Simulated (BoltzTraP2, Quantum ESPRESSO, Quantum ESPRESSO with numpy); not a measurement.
# AlAs: |S| of electrons against n = N_ionised, fitted and tested on a withheld row

System: AlAs, 1 Al and 1 As in the cell, space group F-43m. Cell as run: a = 4.003, b = 4.003, c = 4.003 Å, angles 60.0, 60.0, 60.0°, 2 atoms. From the study “What limits the mobility in AlAs”.

Method: DFT PBE, scalar-relativistic, plane waves, PseudoDojo norm-conserving pseudopotentials (Quantum ESPRESSO 7.5). Settings shared by all rows: cutoff 84 Ry, fixed occupations. The relaxation-time mobilities include in-scattering, computed again from the inputs after a first pass without it. The continuum model cannot tell whether a carrier traps itself on a few atoms, as holes do in many halides and oxides. Two models stand side by side: the polaron model dresses the carrier and counts polar modes alone, while the relaxation-time model keeps the bare mass and adds acoustic and impurity scattering, so their mobilities need not agree. Hellwarth's formula also reads low where kT is well under the phonon energy, by about 3kT/2ħω. These are closed-form models on parabolic, isotropic bands, good for trends.

Parabolic valleys; elastic rates added, polar scattering with in-scattering (Rode's ladder).

The table, with one value held back:

| n = N_ionised (cm⁻³) | \|S\| of electrons (μV/K) |
| --- | --- |
| 1.000e15 | 1004 |
| 1.000e16 | 809 |
| 1.000e17 | 624 |
| 1.000e18 | 455 |
| 1.000e19 | ? |
| 1.000e20 | 110 |

Choose a law, fit it, and give the withheld |S| of electrons (n = N_ionised = 1.000e19 cm⁻³).

**Law.** For a non-degenerate semiconductor the Seebeck coefficient moves by (k/e) ln 10 = 198 μV/K for each decade of carriers, a straight line in log10 n. Only rows with |S| over 200 μV/K (a picked bound, near the onset of degeneracy) and past any maximum of |S| are used. In symbols, S = c0 + c1 log10 n, with |S| of electrons in μV/K.

**Fit.** Least squares on 4 rows: the means are 16.5 for log10 n and 723 for the value; the sums about the means are Sxx = 5 and Sxy = -916. So c1 = Sxy/Sxx = -183.2 and c0 = 723 − c1 × 16.5 = 3745.8.

| n = N_ionised (cm⁻³) | log10 n | computed | fit | computed − fit |
| --- | --- | --- | --- | --- |
| 1.000e15 | 15 | 1004 | 997.8 | 6.2 |
| 1.000e16 | 16 | 809 | 814.6 | -5.6 |
| 1.000e17 | 17 | 624 | 631.4 | -7.4 |
| 1.000e18 | 18 | 455 | 448.2 | 6.8 |

The slope is -183 μV/K a decade, 92 % of the non-degenerate 198.

**Prediction.** At n = N_ionised = 1.000e19 cm⁻³, log10 n = 19, so the law predicts 265.0 μV/K. The computed value is 275 μV/K, 10.0 above the prediction (3.8 % of it). The row lies beyond the fitted rows, so this is an extrapolation. The miss is 1.5 times the rms residual of the fit, 6.5.

Measured cost of this study's runs, whether or not they are used above (PBE, AlAs, 2 atoms):

| program | run | k-mesh | cutoff | dense mesh | hardware | runs | wall time |
| --- | --- | --- | --- | --- | --- | --- | --- |
| Quantum ESPRESSO's pw.x | SCF | 6×6×6 | 84 Ry | – | 8 MPI ranks of Arm Neoverse N1, shared host | 5 | 7.3 to 14 s each |
| Quantum ESPRESSO's pw.x | SCF | 8×8×8 | 84 Ry | – | 8 MPI ranks of Arm Neoverse N1, shared host | 1 | 14 s |
| Quantum ESPRESSO's pw.x | states at fixed density | 20×20×20 | 84 Ry | 20×20×20 | 8 MPI ranks of Arm Neoverse N1, shared host | 1 | 73 s |
| Quantum ESPRESSO's pw.x | bands at fixed density | – | 84 Ry | – | 8 MPI ranks of Arm Neoverse N1, shared host | 7 | 4 to 67 s each |
| BoltzTraP2 | BoltzTraP2 interpolation and integration | – | – | 20×20×20 | 8 threads of Arm Neoverse N1, overloaded host | 1 | 12 s |
| Quantum ESPRESSO's pw.x | relaxation of atoms | 6×6×6 | 84 Ry | – | 8 MPI ranks of Arm Neoverse N1, shared host | 2 | 40 to 42 s each |
| Quantum ESPRESSO's ph.x | phonons by linear response | 8×8×8 | 84 Ry | – | 8 MPI ranks of Arm Neoverse N1, shared host | 1 | 4 min |
| Quantum ESPRESSO's dynmat.x | zone-centre modes, IR and Raman | 8×8×8 | 84 Ry | – | 1 thread of Arm Neoverse N1, shared host | 2 | 0.55 s each |

Each time is that of one step. Some steps read the files of earlier runs, which need not all be listed here.

[Hosts, paths, dates, database ids (printed as entryN), source tags and the programs' standing remarks are cut or masked in the printed files.]
